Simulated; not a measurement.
## Charge state +1 of V_C in SiC (F-43m)

One charge state (+1) of a vacancy in SiC (F-43m), run in a cell of 54 host atoms with 1 C taken out.

Calculated with an electronic-structure code; plane-wave PAW DFT, r2SCAN; relaxation and single points of a defect supercell at fixed charge in a uniform background.

### Step 1. Set-up

The cell holds 53 atoms: 27 Si and 26 C. Its edges and angles: a = 9.242 Å, b = 9.242 Å, c = 9.242 Å, α = 60.0°, β = 60.0°, γ = 60.0°. It derives from SiC (space group F-43m). Nearest the centre at fractional (0.417, 0.417, 0.417): Si28 at 1.89 Å, Si32 at 1.89 Å, Si44 at 1.89 Å, Si27 at 1.89 Å, C33 at 3.08 Å, C45 at 3.08 Å, C29 at 3.08 Å, C16 at 3.08 Å. The cell carries charge +1.

Screening for the image-charge correction: ε∞ = 7.01, ε0 = 10.34, computed on the host (DFPT, PBEsol, on the LDA cell), and a cell off the functional's own equilibrium shifts the ionic part.

The cell's shortest repeat is 9.2 Å.

The total moment is held at 1 μB.

### Step 2. Relaxing the atoms, r2SCAN

Random displacements of about 0.05 Å break the site symmetry at the start, so that the relaxation can reach a distorted minimum if there is one. Forces are taken on a 2×2×2 shifted mesh. The cell holds 1 electron fewer than the neutral one, with a uniform background that keeps it neutral on the whole. The electron count is odd, so at least one spin is unpaired; this run locks the moment at 1 μB.

qp1_M1.relax/input.yaml

```yaml
crystal:
  lattice:
    - [0.0, 6.53484224, 6.53484224]
    - [6.53484224, 0.0, 6.53484224]
    - [6.53484224, 6.53484224, 0.0]
  atoms:
    - { symbol: Si, position: [0.0, 0.0, 0.0] }
    - { symbol: C, position: [0.08333333, 0.08333333, 0.08333333] }
    - { symbol: Si, position: [0.0, 0.0, 0.33333333] }
    - { symbol: C, position: [0.08333333, 0.08333333, 0.41666667] }
    - { symbol: Si, position: [0.0, 0.0, 0.66666667] }
    - { symbol: C, position: [0.08333333, 0.08333333, 0.75] }
    - { symbol: Si, position: [0.0, 0.33333333, 0.0] }
    - { symbol: C, position: [0.08333333, 0.41666667, 0.08333333] }
    - { symbol: Si, position: [0.0, 0.33333333, 0.33333333] }
    - { symbol: C, position: [0.08333333, 0.41666667, 0.41666667] }
    - { symbol: Si, position: [0.0, 0.33333333, 0.66666667] }
    - { symbol: C, position: [0.08333333, 0.41666667, 0.75] }
    - { symbol: Si, position: [0.0, 0.66666667, 0.0] }
    - { symbol: C, position: [0.08333333, 0.75, 0.08333333] }
    - { symbol: Si, position: [0.0, 0.66666667, 0.33333333] }
    - { symbol: C, position: [0.08333333, 0.75, 0.41666667] }
    - { symbol: Si, position: [0.0, 0.66666667, 0.66666667] }
    - { symbol: C, position: [0.08333333, 0.75, 0.75] }
    - { symbol: Si, position: [0.33333333, 0.0, 0.0] }
    - { symbol: C, position: [0.41666667, 0.08333333, 0.08333333] }
    - { symbol: Si, position: [0.33333333, 0.0, 0.33333333] }
    - { symbol: C, position: [0.41666667, 0.08333333, 0.41666667] }
    - { symbol: Si, position: [0.33333333, 0.0, 0.66666667] }
    - { symbol: C, position: [0.41666667, 0.08333333, 0.75] }
    - { symbol: Si, position: [0.33333333, 0.33333333, 0.0] }
    - { symbol: C, position: [0.41666667, 0.41666667, 0.08333333] }
    - { symbol: Si, position: [0.33333333, 0.33333333, 0.33333333] }
    - { symbol: Si, position: [0.33333333, 0.33333333, 0.66666667] }
    - { symbol: C, position: [0.41666667, 0.41666667, 0.75] }
    - { symbol: Si, position: [0.33333333, 0.66666667, 0.0] }
    - { symbol: C, position: [0.41666667, 0.75, 0.08333333] }
    - { symbol: Si, position: [0.33333333, 0.66666667, 0.33333333] }
    - { symbol: C, position: [0.41666667, 0.75, 0.41666667] }
    - { symbol: Si, position: [0.33333333, 0.66666667, 0.66666667] }
    - { symbol: C, position: [0.41666667, 0.75, 0.75] }
    - { symbol: Si, position: [0.66666667, 0.0, 0.0] }
    - { symbol: C, position: [0.75, 0.08333333, 0.08333333] }
    - { symbol: Si, position: [0.66666667, 0.0, 0.33333333] }
    - { symbol: C, position: [0.75, 0.08333333, 0.41666667] }
    - { symbol: Si, position: [0.66666667, 0.0, 0.66666667] }
    - { symbol: C, position: [0.75, 0.08333333, 0.75] }
    - { symbol: Si, position: [0.66666667, 0.33333333, 0.0] }
    - { symbol: C, position: [0.75, 0.41666667, 0.08333333] }
    - { symbol: Si, position: [0.66666667, 0.33333333, 0.33333333] }
    - { symbol: C, position: [0.75, 0.41666667, 0.41666667] }
    - { symbol: Si, position: [0.66666667, 0.33333333, 0.66666667] }
    - { symbol: C, position: [0.75, 0.41666667, 0.75] }
    - { symbol: Si, position: [0.66666667, 0.66666667, 0.0] }
    - { symbol: C, position: [0.75, 0.75, 0.08333333] }
    - { symbol: Si, position: [0.66666667, 0.66666667, 0.33333333] }
    - { symbol: C, position: [0.75, 0.75, 0.41666667] }
    - { symbol: Si, position: [0.66666667, 0.66666667, 0.66666667] }
    - { symbol: C, position: [0.75, 0.75, 0.75] }
  host:
    repeats: [3, 3, 3]
    atoms:
      - { symbol: Si, position: [0.0, 0.0, 0.0] }
      - { symbol: C, position: [0.25, 0.25, 0.25] }
total_charge: 1
basis:
  ecutwfc: 500
  xc_grid: 2
hamiltonian:
  xc: r2scan
kpoints:
  mp_grid: { grid: [2, 2, 2], shift: [0.5, 0.5, 0.5] }
magnetization:
  spin_polarized: true
  initial_magnetization: 1
  spin_locking: { lock_magnetization: hard }
scf:
  occupations: { method: fixed }
  max_iter: 100
output:
  forces: true
  charged_corrections:
    epsilon: 7.01
    static_epsilon: 10.34
    defect_position: [0.416667, 0.416667, 0.416667]
relax:
  f_tol: 0.02
  max_steps: 80
  random_displacement: { amplitude: 0.05, seed: 215 }
checkpoint:
  write: "../qp1_M1.relax.run"
  compress: false
  write_wavefunctions: true
  write_every: 100000
```

On the command line:

```
dft run input.yaml --threads 4 --pin off --max-ram 7536MiB --backend cpu --events-out ev --progress --plain --runs-dir out
```

Numbers of over 12 decimals in the logs are rounded to 6 here.

The log of the run:

```text
[... repeated set-up lines and file paths are left out, and long positions are rounded to six places ...]
Warning: This run holds its total moment fixed (magnetization.spin_locking.lock_magnetization: hard) and mixes its density by anderson or broyden (scf.mixing.algorithm, typed or taken by auto). [...]
Engine: dft, aarch64-unknown-linux-gnu
Pseudopotentials: kind: paw
Pseudopotential: Si, paw, valence charge 4, recommended cutoff 500 eV (meta_gga), Si.paw
Pseudopotential: C, paw, valence charge 4, recommended cutoff 500 eV (meta_gga), C.paw
Functional definition: r2SCAN
  parameter k0 = 0.174
  parameter k1 = 0.065
  parameter a1 = 4.9479
  exchange = r2scan_x(k0 = k0, k1 = k1, a1 = a1)
  correlation = r2scan_c
Crystal: 53 atoms, lattice volume = 558.130 Å³
Basis set: ecut = 500 eV, 14163 PW (Γ), exchange–correlation on 144×144×144 points (8 copies of the dense FFT grid, shifted against one another)
Bands: 159, of which v1, the nominal top of the filled ones, is band 106 counted from 1 (105 counted from 0)
Symmetry: 1 space group operations
k-points: 4 of 8 (time reversal used)
Non-local potential: Si, projectors of the file, l = 0: 2, l = 1: 2, l = 2: 2
Non-local potential: C, projectors of the file, l = 0: 2, l = 1: 2, l = 2: 1
PAW form: soft (Blöchl's): semilocal exchange-correlation on the pseudo side does not see the compensation charge
PAW frozen core: Si, regenerated for the run's functional (the file was generated under x = pbe(κ = 0.804, μ = 0.219515), c = pbe(β = 0.066725))
PAW frozen core: C, regenerated for the run's functional (the file was generated under x = pbe(κ = 0.804, μ = 0.219515), c = pbe(β = 0.066725))
PAW one-centre angular grid: Si, 302 points (default); XC on 160 Gauss nodes
PAW one-centre angular grid: C, 302 points (default); XC on 239 of its mesh's 2573 points in the sphere
Initial density: superposition of atomic densities (chi_scale 0.1, normalization cell)
Starting moments: Σ|m| = 1 μB on 53 of 53 sites
Initial wavefunctions: pseudopotential atomic-orbital guess
Functional: x = r2scan, c = r2scan; τ floored in thin density (d = 2e-4 eV/Å³)
SCF iter   1: F=—  HF=-23856.516059 eV  |F-HF|=—  |Δ(HF+E_count)|=         —  Δρ=7.38e-2 (↑7.27e-2 ↓7.38e-2)  dr2=1.56e2  dr2_τ=3.93e0  dr2_m=1.05e-2  M=1.000 μB ∫|m|=1.000 μB  β_m=1.20  ethr=3.10e-3  ⟨swp⟩=4.2  Hψ=4442  notcnv=0  defer=398
preconditioner: auto → Resta (q_TF=auto, 2.320 Å⁻¹)  ε∞=3.9  [insulator: Δε(μ)=0.242 eV  Ē_g=13.483 eV  n_scr=112 (ndim 8)  ℏωp=22.8 eV  f_vac=0.000  ε∞_Penn≈3.9]
spin=Collinear: Resta preconditioning applied to the charge; magnetization (m = ρ↑ − ρ↓) channel mixes plain (no charge-response kernel on spin).
SCF iter   2: F=—  HF=-23827.417189 eV  |F-HF|=—  |Δ(HF+E_count)|=    2.91e1  Δρ=4.20e-2 (↑4.20e-2 ↓4.20e-2)  dr2=4.95e1  dr2_τ=3.42e-1  dr2_m=5.31e-3  M=1.000 μB ∫|m|=1.043 μB  β_m=1.20  ethr=3.10e-3  ⟨swp⟩=3.0  Hψ=2246  notcnv=0  defer=404  κ⁻¹=1.0e0(r=1)
SCF iter   3: F=—  HF=-23817.943378 eV  |F-HF|=—  |Δ(HF+E_count)|=    9.47e0  Δρ=1.58e-2 (↑1.57e-2 ↓1.58e-2)  dr2=4.05e0  dr2_τ=1.66e-2  dr2_m=1.66e-3  M=1.000 μB ∫|m|=1.145 μB  β_m=1.20  ethr=3.10e-3  ⟨swp⟩=3.0  Hψ=2171  notcnv=0  defer=410  κ⁻¹=6.9e-2(r=2)
SCF iter   4: F=—  HF=-23818.304127 eV  |F-HF|=—  |Δ(HF+E_count)|=   3.61e-1  Δρ=1.05e-2 (↑1.05e-2 ↓1.05e-2)  dr2=1.46e0  dr2_τ=7.78e-3  dr2_m=8.98e-5  M=1.000 μB ∫|m|=1.142 μB  β_m=1.20  ethr=1.92e-3  ⟨swp⟩=3.0  Hψ=1798  notcnv=0  defer=411  κ⁻¹=3.1e-3(r=3)
SCF iter   5: F=—  HF=-23818.560941 eV  |F-HF|=—  |Δ(HF+E_count)|=   2.57e-1  Δρ=1.18e-3 (↑1.15e-3 ↓1.18e-3)  dr2=2.88e-2  dr2_τ=3.28e-4  dr2_m=3.33e-4  M=1.000 μB ∫|m|=1.132 μB  β_m=1.20  ethr=6.90e-4  ⟨swp⟩=3.0  Hψ=1752  notcnv=0  defer=411  κ⁻¹=9.5e-5(r=4)
SCF iter   6: F=—  HF=-23818.560684 eV  |F-HF|=—  |Δ(HF+E_count)|=   2.57e-4  Δρ=7.45e-4 (↑7.44e-4 ↓7.45e-4)  dr2=1.09e-2  dr2_τ=6.53e-5  dr2_m=3.73e-5  M=1.000 μB ∫|m|=1.122 μB  β_m=1.20  ethr=1.37e-5  ⟨swp⟩=2.6  Hψ=1570  notcnv=0  defer=412  κ⁻¹=7.6e-5(r=5)
SCF iter   7: F=—  HF=-23818.560940 eV  |F-HF|=—  |Δ(HF+E_count)|=   2.56e-4  Δρ=3.13e-4 (↑3.03e-4 ↓3.13e-4)  dr2=1.38e-3  dr2_τ=1.01e-5  dr2_m=1.52e-5  M=1.000 μB ∫|m|=1.122 μB  β_m=1.20  ethr=5.18e-6  ⟨swp⟩=2.9  Hψ=1555  notcnv=0  defer=412  κ⁻¹=6.0e-6(r=6)
SCF iter   8: F=—  HF=-23818.561012 eV  |F-HF|=—  |Δ(HF+E_count)|=   7.21e-5  Δρ=2.06e-4 (↑2.03e-4 ↓2.06e-4)  dr2=5.79e-4  dr2_τ=3.28e-6  dr2_m=2.81e-6  M=1.000 μB ∫|m|=1.121 μB  β_m=1.20  ethr=6.53e-7  ⟨swp⟩=2.0  Hψ=1891  notcnv=0  defer=411  κ⁻¹=2.7e-6(r=7)
SCF iter   9: F=—  HF=-23818.561251 eV  |F-HF|=—  |Δ(HF+E_count)|=   2.39e-4  Δρ=3.84e-5 (↑3.84e-5 ↓3.78e-5)  dr2=2.79e-5  dr2_τ=1.45e-7  dr2_m=8.82e-7  M=1.000 μB ∫|m|=1.121 μB  β_m=1.20  ethr=2.74e-7  ⟨swp⟩=2.1  Hψ=1721  notcnv=0  defer=412  κ⁻¹=2.0e-7(r=8)
SCF iter  10: F=—  HF=-23818.561260 eV  |F-HF|=—  |Δ(HF+E_count)|=   8.41e-6  Δρ=2.00e-5 (↑1.92e-5 ↓2.00e-5)  dr2=7.77e-6  dr2_τ=3.36e-8  dr2_m=6.96e-8  M=1.000 μB ∫|m|=1.121 μB  β_m=1.20  ethr=4.74e-9  ⟨swp⟩=4.0  Hψ=3597  notcnv=0  κ⁻¹=1.3e-7(r=8)
SCF iter  11: F=—  HF=-23818.561255 eV  |F-HF|=—  |Δ(HF+E_count)|=   4.20e-6  Δρ=9.20e-6 (↑9.20e-6 ↓8.73e-6)  dr2=1.46e-6  dr2_τ=8.18e-9  dr2_m=4.43e-8  M=1.000 μB ∫|m|=1.121 μB  β_m=1.20  ethr=3.68e-9  ⟨swp⟩=3.9  Hψ=3124  notcnv=0  κ⁻¹=3.2e-7(r=8)
SCF iter  12: F=-23818.561255 eV  HF=-23818.561255 eV  |F-HF|=1.78e-8  |Δ(HF+E_count)|=   8.02e-8  Δρ=4.58e-6 (↑4.39e-6 ↓4.58e-6)  dr2=4.12e-7  dr2_τ=1.81e-9  dr2_m=6.47e-9  M=1.000 μB ∫|m|=1.121 μB  ethr=6.90e-10  ⟨swp⟩=3.2  Hψ=2782  notcnv=0
SCF 1 converged in 12 iterations: F = -23818.561255 eV  dr2 = 4.12e-7
  greatest PAW one-centre occupation: 0.670 electrons in one spin orbital (limit 2), on the C atom at site 25 (counted from 0), in its partial waves of l = 0
relax step   1: F+E_penalty+E_count = -23818.56125529 eV  Δ(F+E_penalty+E_count) = +0.000e0 eV  max|allowed force component| = 2.228e0 eV/Å  Δτ_max = 0.0000 Å  (12 SCF iters, dr2 threshold 1.00e-5 eV, accepted)
[... the SCF cycles and remarks between the steps are left out from here to the last step ...]
relax step   2: F+E_penalty+E_count = -23819.97998446 eV  Δ(F+E_penalty+E_count) = -1.419e0 eV  max|allowed force component| = 1.006e0 eV/Å  Δτ_max = 0.1192 Å  (8 SCF iters, dr2 threshold 1.00e-4 eV, accepted)
relax step   3: F+E_penalty+E_count = -23820.42042529 eV  Δ(F+E_penalty+E_count) = -4.404e-1 eV  max|allowed force component| = 6.145e-2 eV/Å  Δτ_max = 0.0416 Å  (7 SCF iters, dr2 threshold 6.33e-5 eV, accepted)
relax step   4: F+E_penalty+E_count = -23820.42260475 eV  Δ(F+E_penalty+E_count) = -2.179e-3 eV  max|allowed force component| = 4.788e-2 eV/Å  Δτ_max = 0.0228 Å  (10 SCF iters, accepted)
relax step   5: F+E_penalty+E_count = -23820.42281483 eV  Δ(F+E_penalty+E_count) = -2.101e-4 eV  max|allowed force component| = 3.141e-2 eV/Å  Δτ_max = 0.0119 Å  (9 SCF iters, accepted)
relax step   6: F+E_penalty+E_count = -23820.42303259 eV  Δ(F+E_penalty+E_count) = -2.178e-4 eV  max|allowed force component| = 1.891e-2 eV/Å  Δτ_max = 0.0065 Å  (7 SCF iters, dr2 threshold 4.24e-7 eV, accepted)
iter 1 solved again at ethr=8.07e-12 eV; its pass at ethr=3.10e-3 eV (dr2=1.70e-8 eV) is discarded
SCF iter   1: F=—  HF=-23820.423033 eV  |F-HF|=—  |Δ(HF+E_count)|=         —  Δρ=1.05e-6 (↑8.65e-7 ↓1.05e-6)  dr2=1.70e-8  dr2_τ=6.04e-11  dr2_m=8.05e-10  M=1.000 μB ∫|m|=1.114 μB  β_m=1.20  ethr=8.07e-12  ⟨swp⟩=1.0  Hψ=3008  notcnv=0  defer=381
SCF iter   2: F=-23820.423033 eV  HF=-23820.423033 eV  |F-HF|=3.55e-9  |Δ(HF+E_count)|=   9.47e-9  Δρ=7.13e-7 (↑6.06e-7 ↓7.13e-7)  dr2=8.51e-9  dr2_τ=2.46e-11  dr2_m=1.43e-10  M=1.000 μB ∫|m|=1.114 μB  ethr=8.06e-12  ⟨swp⟩=1.4  Hψ=2887  notcnv=0
SCF 7 converged in 2 iterations: F = -23820.423033 eV  dr2 = 8.51e-9
relax step   7: F+E_penalty+E_count = -23820.42303260 eV  Δ(F+E_penalty+E_count) = -5.661e-9 eV  max|allowed force component| = 1.893e-2 eV/Å  Δτ_max = 0.0000 Å  (2 SCF iters, accepted)
NSCF: frozen V_eff on 4 k-points
the band table was solved once a step of the walk had ended and its energy, with any forces and stress, was formed, with the checks that follow a solve (7406 applications of the Hamiltonian). They found nothing against the state; [...]
iter 1 solved again at ethr=4.04e-12 eV; its pass at ethr=3.10e-3 eV (dr2=8.52e-9 eV) is discarded
SCF iter   1: F=—  HF=-23820.423033 eV  |F-HF|=—  |Δ(HF+E_count)|=         —  Δρ=7.13e-7 (↑6.06e-7 ↓7.13e-7)  dr2=8.50e-9  dr2_τ=2.47e-11  dr2_m=1.45e-10  M=1.000 μB ∫|m|=1.114 μB  β_m=1.20  ethr=4.04e-12  ⟨swp⟩=1.0  Hψ=3536  notcnv=0
SCF iter   2: F=-23820.423033 eV  HF=-23820.423033 eV  |F-HF|=2.27e-9  |Δ(HF+E_count)|=   3.14e-9  Δρ=5.10e-7 (↑4.61e-7 ↓5.10e-7)  dr2=4.57e-9  dr2_τ=1.34e-11  dr2_m=4.38e-11  M=1.000 μB ∫|m|=1.114 μB  ethr=4.03e-12  ⟨swp⟩=3.0  Hψ=2272  notcnv=0
SCF 8 converged in 2 iterations: F = -23820.423033 eV  dr2 = 4.57e-9
NSCF: frozen V_eff on 4 k-points
the band table was solved once a step of the walk had ended and its energy, with any forces and stress, was formed, with the checks that follow a solve (4626 applications of the Hamiltonian). They found nothing against the state; [...]
SCF converged after 2 iterations
Stability not checked: this state was not tested for a lower state beside it, because the mixer in use, unlike msr1, does not test its closes by its own steps (another_mixer; see scf.mixing.algorithm and scf.lower_state_search)
Magnetization: 1.0000 μB (106.0000 up, 105.0000 down)
Absolute magnetization: 1.1170 μB (∫|ρ↑−ρ↓|, with the PAW one-centre terms)
Spin contamination: 0.0094 ħ² per cell (⟨S²⟩ above its minimum at these occupations)
Per-site moments (μB) at R_I (Å): [(0.000489432, 0.777586), (0.000824867, 0.775535), (0.00677298, 0.775535), [... 50 left out ...]
Free energy (F): -23820.423033 eV
Harris-Foulkes:  -23820.423033 eV  (|F-HF|=2.27e-9)
Internal energy: -23820.423033 eV  (E = F + TS)
E sigma→0 (E₀):  -23820.423033 eV
Fermi energy:    11.238147 (↑ 11.238147, ↓ 8.986918) eV
--- Per-component energies (eV) ---
  E_band       = 644.091999
  E_kinetic    = 3553.860683
  E_local      = -2873.858061  (includes V_loc(G=0)·N_el)
  E_nonlocal   = 1330.813958
  E_hartree    = 920.411065
  E_xc         = -2673.030330
  E_vxc        = -3115.530749  (∫ρ·V_xc dr)
  E_paw        = -16645.259918  (= ΣΔE_a)
  E_vpaw       = -238.189474  (= ΣTr[D̂ρ^β])
  E_aug_tail   = 0.000217  (compensation charges beyond the density's cutoff)
  E_vtau       = 146.173286  (kinetic-family band-sum trace: ∫τ·v_τ [+ j·A + Jᵃ·Aᵃ] dr)
  E_ewald      = -7430.652839
  E_core_change = -2.707808  (= ΣΔE_core)
  E_smearing   = -0.000000  (= −TS)
  E_closure    = 0.000000  (closes the sum)
  E_deformation_potential = 17.871423  (in the stress; not in F)
  Σ components = -23820.423033   (vs F -23820.423033, Δ=0.00e0)
--- Forces (eV/Å), atoms counted from 1 ---
  atom   1  Si     0.00163540     0.00135614     0.00077612
  atom   2  C     -0.00037668    -0.00060525    -0.00059572
  [... 9 atoms left out ...]
  atom  12  C     -0.00159837    -0.00053466     0.00013259
  [... 13 atoms left out ...]
  atom  26  C     -0.00318927    -0.00168126     0.00158029
  atom  27  Si     0.01056528     0.01339417    -0.00649096
  atom  28  Si    -0.00631837     0.00863310     0.01054697
  atom  29  C     -0.00045201    -0.00184160    -0.00180871
  [... 1 atom left out ...]
  atom  31  C     -0.00173134     0.00104410    -0.00031079
  atom  32  Si     0.00151510     0.00439885    -0.00942906
  atom  33  C      0.00082705    -0.00314175     0.00380420
  [... 10 atoms left out ...]
  atom  44  Si     0.00530369    -0.01900712     0.00158262
  atom  45  C     -0.00303870     0.00404248     0.00053843
  [... 8 atoms left out ...]
  max |Σ_I F_I| component: 3.74e-3 eV/Å
--- Charged-cell corrections in eV (Makov–Payne, q = +1.000 e, ε = 10.340) ---
  F (periodic)     = -23820.423033  (uncorrected; the corrections below are reported, never added to it)
  E_corr1          = +0.244266  (monopole, q²α_M/2εL)
  F Makov-Payne    = -23820.178767  (F + E_corr1; no measured alignment; for a localised charge, not one spread in a band: unchecked)
  no potential alignment in this run, which stands beside a crystal: run the host's input off dft write-host-input, and read the two finished runs by dft place-levels (neither reads a slab, a wire or a sheet, whose cell leaves a vacuum)
--- Band table (eV; the first three rows and the last of 8) ---
  k-point 0 ↑: bands = ["-6.7779", "-5.6999", "-5.0549", "-5.0537", [... 151 left out ...] "17.7115", "17.7184", "17.8157", "17.8161"]
  k-point 1 ↑: bands = ["-6.4151", "-6.0507", "-5.6788", "-5.3852", [... 151 left out ...] "17.7141", "17.7881", "17.8230", "17.9220"]
  [... further k-points left out ...]
--- Relaxed structure (7 steps of the walk, 7 accepted, 0 SCFs on fresh bases) ---
  F+E_penalty+E_count = -23820.42303260 eV   max|allowed force component| = 1.893e-2 eV/Å
  atoms:
    - { symbol: Si, position: [0.000113, 7.599848644074138e-5, 0.000208] }
    - { symbol: C, position: [0.083555, 0.083480, 0.083651] }
    [... 9 atoms left out ...]
    - { symbol: C, position: [0.083329, 0.417651, 0.749264] }
    [... 13 atoms left out ...]
    - { symbol: C, position: [0.417735, 0.417732, 0.083094] }
    - { symbol: Si, position: [0.330066, 0.330249, 0.329938] }
    - { symbol: Si, position: [0.331253, 0.331253, 0.674744] }
    - { symbol: C, position: [0.417853, 0.417791, 0.749423] }
    [... 1 atom left out ...]
    - { symbol: C, position: [0.417722, 0.749084, 0.083388] }
    - { symbol: Si, position: [0.331279, 0.674497, 0.331284] }
    - { symbol: C, position: [0.417836, 0.749163, 0.417922] }
    [... 10 atoms left out ...]
    - { symbol: Si, position: [0.674731, 0.331066, 0.331513] }
    - { symbol: C, position: [0.749316, 0.417793, 0.417956] }
    [... 8 atoms left out ...]
```

It took 6.8 min on 4 threads of Arm Neoverse V1, shared host; peak memory 3.2 GiB.

Relaxation path:

```csv
step,energy less that of the first step (eV),largest force component (eV/Å)
1,0.0000,2.2276
2,-1.4187,1.0064
3,-1.8592,0.0615
4,-1.8613,0.0479
5,-1.8616,0.0314
6,-1.8618,0.0189
7,-1.8618,0.0189
```

The atoms that moved most (Å, from the sites as typed, ahead of the random displacement, the mean shift of all atoms taken out):

```csv
atom,dx,dy,dz,length
Si27,-0.047,-0.048,-0.045,0.081
Si44,-0.031,0.036,0.034,0.059
Si28,0.035,0.035,-0.031,0.058
Si32,0.034,-0.031,0.034,0.057
Si9,-0.012,-0.001,-0.001,0.012
Si21,-0.001,-0.012,-0.001,0.012
Si25,-0.001,-0.001,-0.012,0.012
C45,0.012,-0.001,-0.001,0.012
```

The largest force component ends at 0.0189 eV/Å, within the tolerance of 0.02 eV/Å. The energy fell by 1.86 eV, counted from the randomly displaced start.

Neighbours of the ideal centre at the end:

```csv
atom,distance (Å)
Si32,1.946
Si44,1.947
Si28,1.947
Si27,1.960
C22,3.072
C10,3.073
C26,3.073
C43,3.075
C16,3.076
C31,3.076
C12,3.077
C24,3.077
C39,3.077
C33,3.084
C45,3.085
C29,3.086
```

(Continued in part 2 of 2.)

[Logs are printed without paths, hosts, clocks, repeated set-up lines and the standing remarks that a program may print on its own settings, such as how far it seeks lower states.]

[Hosts, paths, dates, database ids (printed as entryN), source tags and the programs' standing remarks are cut or masked in the printed files.]

[A defect's name tells the site on which it was built; relaxed atoms can leave that site.]

[For some hosts the program warned that the k-mesh of the response run may be too coarse for force constants and the static dielectric constant; such warnings are not shown here.]
